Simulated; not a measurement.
# SnF4 (I4/mmm): V_F (site 1), q = +1

Aim: the structure, spin and electronic states of V_F (site 1) in SnF4 (I4/mmm) with charge +1. The model is a cell of 90 host atoms with 1 F taken out.

Method: plane-wave PAW DFT, r2SCAN and r2SCANh; relaxation and single points of a defect supercell at fixed charge in a uniform background.

**1. The starting structure**

The cell holds 89 atoms: 18 Sn and 71 F. Its edges and angles: a = 12.232 Å, b = 12.232 Å, c = 9.761 Å, α = 114.7°, β = 114.7°, γ = 90.0°. It derives from SnF4 (space group I4/mmm). Nearest the centre at fractional (0.587, 0.587, 0.760): Sn80 at 1.89 Å, F82 at 2.78 Å, F83 at 2.78 Å, F53 at 2.78 Å, F72 at 2.78 Å, F49 at 2.89 Å, F59 at 2.89 Å, F79 at 2.89 Å. The cell carries charge +1.

Structure file:

```xyz
89
Lattice="12.2324 0.0000 0.0000 0.0000 12.2324 0.0000 -4.0775 -4.0775 7.8757" Properties=species:S:1:pos:R:3 pbc="T T T"
Sn    0.0000    0.0000    0.0000
F     2.0387    2.0387    2.0509
F     0.0000    2.0388    0.0000
F     2.0388    0.0000    0.0000
F     0.0000    0.0000    1.8870
Sn   -2.0387   -2.0387    3.9379
F     0.0000    0.0000    5.9888
F    -2.0387    0.0000    3.9379
F     0.0000   -2.0387    3.9379
F    -2.0388   -2.0388    5.8248
Sn    0.0000    4.0774    0.0000
F     2.0387    6.1161    2.0509
F     0.0000    6.1162    0.0000
F     2.0388    4.0774    0.0000
F     0.0000    4.0775    1.8870
Sn   -2.0387    2.0387    3.9379
F     0.0000    4.0774    5.9888
F    -2.0387    4.0775    3.9379
F     0.0000    2.0387    3.9379
F    -2.0388    2.0388    5.8248
Sn    0.0000    8.1550    0.0000
F     2.0387   10.1937    2.0509
F     0.0000   10.1936    0.0000
F     2.0388    8.1550    0.0000
F     0.0000    8.1549    1.8870
Sn   -2.0387    6.1162    3.9379
F     0.0000    8.1550    5.9888
F    -2.0387    8.1549    3.9379
F     0.0000    6.1162    3.9379
F    -2.0388    6.1162    5.8248
Sn    4.0774    0.0000    0.0000
F     6.1161    2.0387    2.0509
F     4.0774    2.0388    0.0000
F     6.1162    0.0000    0.0000
F     4.0775    0.0000    1.8870
Sn    2.0387   -2.0387    3.9379
F     4.0774    0.0000    5.9888
F     2.0387    0.0000    3.9379
F     4.0775   -2.0387    3.9379
F     2.0388   -2.0388    5.8248
Sn    4.0774    4.0774    0.0000
F     6.1161    6.1161    2.0509
F     4.0774    6.1162    0.0000
F     6.1162    4.0774    0.0000
F     4.0775    4.0775    1.8870
Sn    2.0387    2.0387    3.9379
F     2.0387    4.0775    3.9379
F     4.0775    2.0387    3.9379
F     2.0388    2.0388    5.8248
Sn    4.0774    8.1550    0.0000
F     6.1161   10.1937    2.0509
F     4.0774   10.1936    0.0000
F     6.1162    8.1550    0.0000
F     4.0775    8.1549    1.8870
Sn    2.0387    6.1162    3.9379
F     4.0774    8.1550    5.9888
F     2.0387    8.1549    3.9379
F     4.0775    6.1162    3.9379
F     2.0388    6.1162    5.8248
Sn    8.1550    0.0000    0.0000
F    10.1937    2.0387    2.0509
F     8.1550    2.0388    0.0000
F    10.1936    0.0000    0.0000
F     8.1549    0.0000    1.8870
Sn    6.1162   -2.0387    3.9379
F     8.1550    0.0000    5.9888
F     6.1162    0.0000    3.9379
F     8.1549   -2.0387    3.9379
F     6.1162   -2.0388    5.8248
Sn    8.1550    4.0774    0.0000
F    10.1937    6.1161    2.0509
F     8.1550    6.1162    0.0000
F    10.1936    4.0774    0.0000
F     8.1549    4.0775    1.8870
Sn    6.1162    2.0387    3.9379
F     8.1550    4.0774    5.9888
F     6.1162    4.0775    3.9379
F     8.1549    2.0387    3.9379
F     6.1162    2.0388    5.8248
Sn    8.1550    8.1550    0.0000
F    10.1937   10.1937    2.0509
F     8.1550   10.1936    0.0000
F    10.1936    8.1550    0.0000
F     8.1549    8.1549    1.8870
Sn    6.1162    6.1162    3.9379
F     8.1550    8.1550    5.9888
F     6.1162    8.1549    3.9379
F     8.1549    6.1162    3.9379
F     6.1162    6.1162    5.8248
```

The host's dielectric constants go in as inputs: 2.51 for the electrons alone, (10.99, 10.99, 4.03) with the ions, computed on the host (DFPT, PBEsol).

The cell's shortest repeat is 9.8 Å.

**2. Relaxing the atoms, r2SCAN**

Random displacements of about 0.08 Å break the site symmetry at the start, so that the relaxation can reach a distorted minimum if there is one. Forces are taken at the zone centre alone. The cell holds 1 electron fewer than the neutral one, with a uniform background that keeps it neutral on the whole.

qp1.relax/input.yaml reads:

```yaml
crystal:
  lattice:
    - [4.0774553, 0.0, 0.0]
    - [0.0, 4.0774553, 0.0]
    - [-2.03872765, -2.03872765, 3.93787305]
  atoms:
    - { symbol: Sn, position: [0.0, 0.0, 0.0] }
    - { symbol: F, position: [0.760413, 0.760413, 0.520825] }
    - { symbol: F, position: [0.0, 0.5, 0.0] }
    - { symbol: F, position: [0.5, 0.0, 0.0] }
    - { symbol: F, position: [0.239587, 0.239587, 0.479175] }
  supercell: [3, 3, 2]
  defects: [{ vacancy: 46 }]
total_charge: 1
basis:
  ecutwfc: 500
  xc_grid: 2
hamiltonian:
  xc: r2scan
kpoints:
  mp_grid: { grid: [1, 1, 1] }
scf:
  occupations: { method: fixed }
  max_iter: 80
output:
  forces: true
  charged_corrections:
    epsilon: 2.51
    static_epsilon: [10.99, 10.99, 4.03]
    defect_position: [0.585203, 0.585203, 0.755609]
relax:
  f_tol: 0.02
  max_steps: 60
  random_displacement: { amplitude: 0.08, seed: 7776 }
checkpoint:
  write: "../qp1.relax.run"
  compress: false
  write_wavefunctions: true
  write_every: 100000
```

On the command line:

```sh
$ dft run input.yaml --threads 32 --pin off --max-ram 131891MiB --backend cuda --events-out ev --progress --plain --runs-dir out
```

Numbers of over 12 decimals in the logs are rounded to 6 here.

Output:

```text
[... repeated set-up lines and file paths are left out, and long positions are rounded to six places ...]
Engine: dft, aarch64-unknown-linux-gnu
Pseudopotentials: kind: paw
Pseudopotential: Sn, paw, valence charge 14, recommended cutoff 500 eV (meta_gga), Sn.paw
Pseudopotential: F, paw, valence charge 7, recommended cutoff 500 eV (meta_gga), F.paw
Functional definition: r2SCAN
  parameter k0 = 0.174
  parameter k1 = 0.065
  parameter a1 = 4.9479
  exchange = r2scan_x(k0 = k0, k1 = k1, a1 = a1)
  correlation = r2scan_c
device memory: the entry about to start is reckoned to put 4.5 GiB on a device that reports 182.5 GiB free
GPU FFT provider: cuFFT
GPU libraries: cuBLAS 13.8.1, cuFFT 12.4.0, cuSOLVER 12.3.2
GPU matrix products: emulated (plane waves: as basis.precision tells), large ones in fixed point in workspaces of 1.00 GiB
Crystal: 89 atoms, lattice volume = 1178.454 Å³
Basis set: ecut = 500 eV, 29911 PW (Γ), exchange–correlation on 180×180×144 points (8 copies of the dense FFT grid, shifted against one another)
Bands: 463, of which v1, the nominal top of the filled ones, is band 374 counted from 1 (373 counted from 0)
Symmetry: 1 space group operations
k-points: 1
Non-local potential: Sn, projectors of the file, l = 0: 2, l = 1: 2, l = 2: 2, l = 3: 2
Non-local potential: F, projectors of the file, l = 0: 2, l = 1: 2, l = 2: 1
PAW form: soft (Blöchl's): semilocal exchange-correlation on the pseudo side does not see the compensation charge
PAW frozen core: Sn, regenerated for the run's functional (the file was generated under x = pbe(κ = 0.804, μ = 0.219515), c = pbe(β = 0.066725))
PAW frozen core: F, regenerated for the run's functional (the file was generated under x = pbe(κ = 0.804, μ = 0.219515), c = pbe(β = 0.066725))
PAW one-centre angular grid: Sn, 590 points (default); XC on 249 of its mesh's 2787 points in the sphere
PAW one-centre angular grid: F, 302 points (default); XC on 160 Gauss nodes
Initial density: superposition of atomic densities (neutral atoms scaled as one to the charged cell's electrons: chi_scale 0, normalization atom), corrected by the library's trained network
Initial wavefunctions: pseudopotential atomic-orbital guess
GPU buffer pool allocated for 583200 grid points (all kernels)
GPU transforms: local potential and band sums: pruned to the plane-wave sphere, on 90×90×72
Functional: x = r2scan, c = r2scan; τ floored in thin density (d = 2e-4 eV/Å³)
SCF iter   1: F=—  HF=-166214.309362 eV  |Δ(HF+E_count)|=         —  Δρ=1.60e-2  dr2=3.44e0  dr2_τ=2.95e0  Hψ=1735
preconditioner: auto → Resta (q_TF=auto, 2.529 Å⁻¹)  ε∞=2.8  [insulator: Δε(μ)=2.573 eV  Ē_g=21.790 eV  n_scr=312 (ndim 8)  ℏωp=29.6 eV  f_vac=0.118  ε∞_Penn≈2.8]
SCF iter   2: F=—  HF=-166214.384079 eV  |Δ(HF+E_count)|=   7.47e-2  Δρ=7.03e-3  dr2=5.43e-1  dr2_τ=4.45e-2  Hψ=809
SCF iter   3: F=—  HF=-166214.294629 eV  |Δ(HF+E_count)|=   8.95e-2  Δρ=2.59e-3  dr2=1.09e-1  dr2_τ=5.80e-3  Hψ=746
SCF iter   4: F=—  HF=-166214.275892 eV  |Δ(HF+E_count)|=   1.87e-2  Δρ=9.53e-4  dr2=8.12e-3  dr2_τ=8.07e-4  Hψ=754
SCF iter   5: F=—  HF=-166214.275857 eV  |Δ(HF+E_count)|=   3.50e-5  Δρ=4.17e-4  dr2=1.54e-3  dr2_τ=1.53e-4  Hψ=820
SCF iter   6: F=—  HF=-166214.276222 eV  |Δ(HF+E_count)|=   3.65e-4  Δρ=1.18e-4  dr2=1.39e-4  dr2_τ=1.28e-5  Hψ=754
SCF iter   7: F=—  HF=-166214.276300 eV  |Δ(HF+E_count)|=   7.85e-5  Δρ=5.56e-5  dr2=2.68e-5  dr2_τ=2.45e-6  Hψ=754
SCF iter   8: F=-166214.276309 eV  HF=-166214.276308 eV  |Δ(HF+E_count)|=   7.60e-6  Δρ=2.27e-5  dr2=4.89e-6  dr2_τ=4.16e-7  Hψ=1428
SCF 1 converged in 8 iterations: F = -166214.276309 eV  dr2 = 4.89e-6
  greatest PAW one-centre occupation: 0.997 electrons in one spin orbital (limit 2), on the Sn atom at site 10 (counted from 0), in its partial waves of l = 2
relax step   1: F+E_penalty+E_count = -166214.27630863 eV  Δ(F+E_penalty+E_count) = +0.000e0 eV  max|allowed force component| = 4.619e0 eV/Å  Δτ_max = 0.0000 Å  (8 SCF iters, dr2 threshold 1.00e-5 eV, accepted)
[... the SCF cycles and remarks between the steps are left out from here to the last step ...]
relax step   2: F+E_penalty+E_count = -166218.65362198 eV  Δ(F+E_penalty+E_count) = -4.377e0 eV  max|allowed force component| = 1.650e0 eV/Å  Δτ_max = 0.1999 Å  (7 SCF iters, dr2 threshold 1.00e-4 eV, accepted)
relax step   3: F+E_penalty+E_count = -166219.50392234 eV  Δ(F+E_penalty+E_count) = -8.503e-1 eV  max|allowed force component| = 3.728e-1 eV/Å  Δτ_max = 0.2000 Å  (7 SCF iters, dr2 threshold 1.00e-4 eV, accepted)
relax step   4: F+E_penalty+E_count = -166219.57572797 eV  Δ(F+E_penalty+E_count) = -7.181e-2 eV  max|allowed force component| = 1.355e-1 eV/Å  Δτ_max = 0.0798 Å  (7 SCF iters, dr2 threshold 8.69e-6 eV, accepted)
relax step   5: F+E_penalty+E_count = -166219.57982265 eV  Δ(F+E_penalty+E_count) = -4.095e-3 eV  max|allowed force component| = 1.100e-1 eV/Å  Δτ_max = 0.0673 Å  (7 SCF iters, dr2 threshold 1.15e-6 eV, accepted)
relax step   6: F+E_penalty+E_count = -166219.58199392 eV  Δ(F+E_penalty+E_count) = -2.171e-3 eV  max|allowed force component| = 8.757e-3 eV/Å  Δτ_max = 0.0143 Å  (6 SCF iters, dr2 threshold 1.60e-6 eV, accepted)
iter 1 solved again at ethr=4.44e-11 eV; its pass at ethr=3.10e-3 eV (dr2=3.32e-7 eV) is discarded
SCF iter   1: F=—  HF=-166219.581994 eV  |Δ(HF+E_count)|=         —  Δρ=6.29e-6  dr2=3.33e-7  dr2_τ=3.09e-8  Hψ=1145
SCF iter   2: F=-166219.581994 eV  HF=-166219.581994 eV  |Δ(HF+E_count)|=   6.28e-8  Δρ=2.14e-6  dr2=6.88e-8  dr2_τ=6.34e-9  Hψ=1687
SCF 7 converged in 2 iterations: F = -166219.581994 eV  dr2 = 6.88e-8
relax step   7: F+E_penalty+E_count = -166219.58199404 eV  Δ(F+E_penalty+E_count) = -1.183e-7 eV  max|allowed force component| = 8.886e-3 eV/Å  Δτ_max = 0.0000 Å  (2 SCF iters, accepted)
NSCF: frozen V_eff on 1 k-points
the band table was solved once a step of the walk had ended and its energy, with any forces and stress, was formed, with the checks that follow a solve (2320 applications of the Hamiltonian). They found nothing against the state; [...]
iter 1 solved again at ethr=9.24e-12 eV; its pass at ethr=3.10e-3 eV (dr2=6.91e-8 eV) is discarded
SCF iter   1: F=—  HF=-166219.581994 eV  |Δ(HF+E_count)|=         —  Δρ=2.14e-6  dr2=6.89e-8  dr2_τ=6.36e-9  Hψ=1660
SCF iter   2: F=-166219.581994 eV  HF=-166219.581994 eV  |Δ(HF+E_count)|=   5.75e-8  Δρ=1.32e-6  dr2=3.28e-8  dr2_τ=1.17e-9  Hψ=1130
SCF 8 converged in 2 iterations: F = -166219.581994 eV  dr2 = 3.28e-8
NSCF: frozen V_eff on 1 k-points
the band table was solved once a step of the walk had ended and its energy, with any forces and stress, was formed, with the checks that follow a solve (1786 applications of the Hamiltonian). They found nothing against the state; [...]
SCF converged after 2 iterations
Free energy (F): -166219.581994 eV
Harris-Foulkes:  -166219.581994 eV  (|F-HF|=5.40e-8)
Internal energy: -166219.581994 eV  (E = F + TS)
E sigma→0 (E₀):  -166219.581994 eV
Fermi energy:    1.909519 eV
--- Per-component energies (eV) ---
  E_band       = -6109.265520
  E_kinetic    = 18121.012273
  E_local      = -62080.848821  (includes V_loc(G=0)·N_el)
  E_nonlocal   = 4648.510881
  E_hartree    = 27175.003758
  E_xc         = -12248.567563
  E_vxc        = -9972.692709  (∫ρ·V_xc dr)
  E_paw        = -89554.043274  (= ΣΔE_a)
  E_vpaw       = -11890.131253  (= ΣTr[D̂ρ^β])
  E_aug_tail   = 0.072903  (compensation charges beyond the density's cutoff)
  E_vtau       = 714.807182  (kinetic-family band-sum trace: ∫τ·v_τ [+ j·A + Jᵃ·Aᵃ] dr)
  E_ewald      = -52291.729111
  E_core_change = 11.006959  (= ΣΔE_core)
  E_smearing   = -0.000000  (= −TS)
  E_closure    = 0.000000  (closes the sum)
  E_deformation_potential = 12.173079  (in the stress; not in F)
  Σ components = -166219.581994   (vs F -166219.581994, Δ=0.00e0)
--- Forces (eV/Å), atoms counted from 1 ---
  atom   1  Sn     0.00357142     0.00342655     0.00107889
  atom   2  F     -0.00024183    -0.00031687     0.00077887
  [... 4 atoms left out ...]
  [... 83 more lines of this table ...]
  max |Σ_I F_I| component: 2.19e-2 eV/Å
--- Charged-cell corrections in eV (Makov–Payne, q = +1.000 e, ε = [10.990, 10.990, 4.030]) ---
  F (periodic)     = -166219.581994  (uncorrected; the corrections below are reported, never added to it)
  E_corr1          = +0.246911  (monopole, q²α_M/2ε̄L, of the cell on which ε is isotropic)
  F Makov-Payne    = -166219.335084  (F + E_corr1; no measured alignment; for a localised charge, not one spread in a band: unchecked)
  no potential alignment in this run, which stands beside a crystal: run the host's input off dft write-host-input, and read the two finished runs by dft place-levels (neither reads a slab, a wire or a sheet, whose cell leaves a vacuum)
--- Band table (eV) ---
  k-point 0: bands = ["-21.5908", "-21.5641", "-21.2503", "-21.2374", "-21.2346", "-21.2303", "-21.2176", "-21.1997", "-21.1963", [... rest cut ...]
--- Relaxed structure (7 steps of the walk, 7 accepted, 0 SCFs on fresh bases) ---
  F+E_penalty+E_count = -166219.58199404 eV   max|allowed force component| = 8.886e-3 eV/Å
  atoms:
    - { symbol: Sn, position: [-7.334595476932447e-5, -0.000107, 0.000745] }
    - { symbol: F, position: [0.248161, 0.248147, 0.250565] }
    [... 4 atoms left out ...]
  [... 83 more lines of this table ...]
```

Elapsed: 5.4 s, on 1 × NVIDIA GB200 with 32 threads of Arm Neoverse V2, shared host; peak memory 1.7 GiB; 22 s of CPU time.

The steps of the relaxation:

```tsv
step	energy less that of the first step (eV)	largest force component (eV/Å)
1	0.0000	4.6188
2	-4.3773	1.6500
3	-5.2276	0.3728
4	-5.2994	0.1355
5	-5.3035	0.1100
6	-5.3057	0.0088
7	-5.3057	0.0089
```

The atoms that moved most (Å, from the sites as typed, ahead of the random displacement, the mean shift of all atoms taken out):

```tsv
atom	dx	dy	dz	length
Sn80	-0.011	-0.011	0.546	0.546
F84	0.009	0.010	0.527	0.527
F42	0.146	0.146	-0.004	0.206
F89	-0.134	-0.134	-0.009	0.189
F71	-0.114	0.112	0.046	0.166
F51	0.111	-0.114	0.046	0.165
F81	-0.100	-0.100	0.054	0.151
F28	0.057	0.000	0.133	0.145
```

The largest force component ends at 0.0089 eV/Å, within the tolerance of 0.02 eV/Å. The energy fell by 5.31 eV, counted from the randomly displaced start.

Neighbours of the ideal centre at the end:

```tsv
atom	distance (Å)
Sn80	2.436
F53	2.660
F72	2.660
F82	2.676
F83	2.676
F89	2.693
F59	2.770
F79	2.770
F49	2.789
```

**3. Single point on the relaxed structure**

This run also reports how far each state near the gap is spread.

qp1.semi/input.yaml reads:

```yaml
crystal:
  checkpoint: "../qp1.relax.run"
  host: checkpoint
total_charge: 1
basis:
  ecutwfc: 500
  xc_grid: 2
hamiltonian:
  xc: r2scan
kpoints:
  mp_grid: { grid: [1, 1, 1] }
scf:
  occupations: { method: fixed }
  max_iter: 80
output:
  forces: true
  charged_corrections:
    epsilon: 2.51
    static_epsilon: [10.99, 10.99, 4.03]
    defect_position: [0.585203, 0.585203, 0.755609]
  eigenvalues: true
  eigenstates: { localisation: true }
checkpoint:
  read: "../qp1.relax.run"
  write: "../qp1.semi.run"
  compress: false
  write_wavefunctions: false
  write_every: 100000
```

Output:

```text
[...]
crystal.checkpoint: the structure is that of <dir>, a `relax` run, at its step 7: its result, under r2scan at a charge of 1 e; 89 atoms read, 0 with a starting moment; crystal.structure_sha256 for this input is
[...]
GPU FFT provider: cuFFT
GPU libraries: cuBLAS 13.8.1, cuFFT 12.4.0, cuSOLVER 12.3.2
[...]
Crystal: 89 atoms, lattice volume = 1178.454 Å³
Basis set: ecut = 500 eV, 29911 PW (Γ), exchange–correlation on 180×180×144 points (8 copies of the dense FFT grid, shifted against one another)
Bands: 463, of which v1, the nominal top of the filled ones, is band 374 counted from 1 (373 counted from 0)
Symmetry: 1 space group operations
[...]
k-points: 1
[...]
GPU buffer pool allocated for 583200 grid points (all kernels)
[...]
SCF iter   1: F=—  HF=-166219.581994 eV  |Δ(HF+E_count)|=         —  Δρ=1.32e-6  dr2=3.28e-8  dr2_τ=1.17e-9  Hψ=1133
[...]
SCF iter   2: F=-166219.581994 eV  HF=-166219.581994 eV  |Δ(HF+E_count)|=   2.85e-8  Δρ=8.73e-7  dr2=1.65e-8  dr2_τ=4.46e-10  Hψ=1265
SCF 1 converged in 2 iterations: F = -166219.581994 eV  dr2 = 1.65e-8
[...]
SCF converged after 2 iterations
Free energy (F): -166219.581994 eV
[...]
Internal energy: -166219.581994 eV  (E = F + TS)
E sigma→0 (E₀):  -166219.581994 eV
Fermi energy:    1.909521 eV
[...]
--- Forces (eV/Å), atoms counted from 1 ---
  atom   1  Sn     0.00357192     0.00342685     0.00107491
  atom   2  F     -0.00024252    -0.00031728     0.00078002
  [... 4 atoms left out ...]
  [... 83 more lines of this table ...]
  max |Σ_I F_I| component: 2.19e-2 eV/Å
--- Charged-cell corrections in eV (Makov–Payne, q = +1.000 e, ε = 2.510 of the electrons, [10.990, 10.990, 4.030] with the ions) ---
[...]
E_corr1          = +0.772191  (monopole, q²α_M/2εL)
  F Makov-Payne    = n/a  (the rows are of the electrons' constant alone; dft place-levels tells what screens the charge)
[...]
--- Band table (eV) ---
[...]
```

It took 2.6 s on 1 × NVIDIA GB200 with 32 threads; peak memory 1.6 GiB.

From eigenstates.tsv, first k-point; energies on the run's zero. The participation number counts the atoms that a state is spread over, of 89; bands count from 0.

```tsv
spin	band	energy (eV)	occupation	participation	largest share on	share
both	368	1.780	2.00	14.9	F7	0.13
both	369	1.794	2.00	16.1	F49	0.12
both	370	1.849	2.00	24.1	F5	0.07
both	371	1.866	2.00	18.3	F49	0.12
both	372	1.871	2.00	30.8	F59	0.05
both	373	1.909	2.00	22.8	F59	0.07
both	374	5.760	0.00	22.8	Sn80	0.17
both	375	6.816	0.00	20.4	Sn80	0.18
both	376	7.441	0.00	52.2	Sn41	0.05
both	377	7.776	0.00	30.2	Sn21	0.07
both	378	7.866	0.00	38.6	Sn1	0.08
```

Under r2SCAN at the zone centre alone, the highest filled state is spread over 23 of 89 atoms, and the lowest empty one, 3.85 eV above it, is spread over 23 of 89 atoms.

(Part 1 of 2 ends here.)

[Logs are printed without paths, hosts, clocks, repeated set-up lines and the standing remarks that a program may print on its own settings, such as how far it seeks lower states.]

[Hosts, paths, dates, database ids (printed as entryN), source tags and the programs' standing remarks are cut or masked in the printed files.]

[A defect's name tells the site on which it was built; relaxed atoms can leave that site.]

[For some hosts the program warned that the k-mesh of the response run may be too coarse for force constants and the static dielectric constant; such warnings are not shown here.]
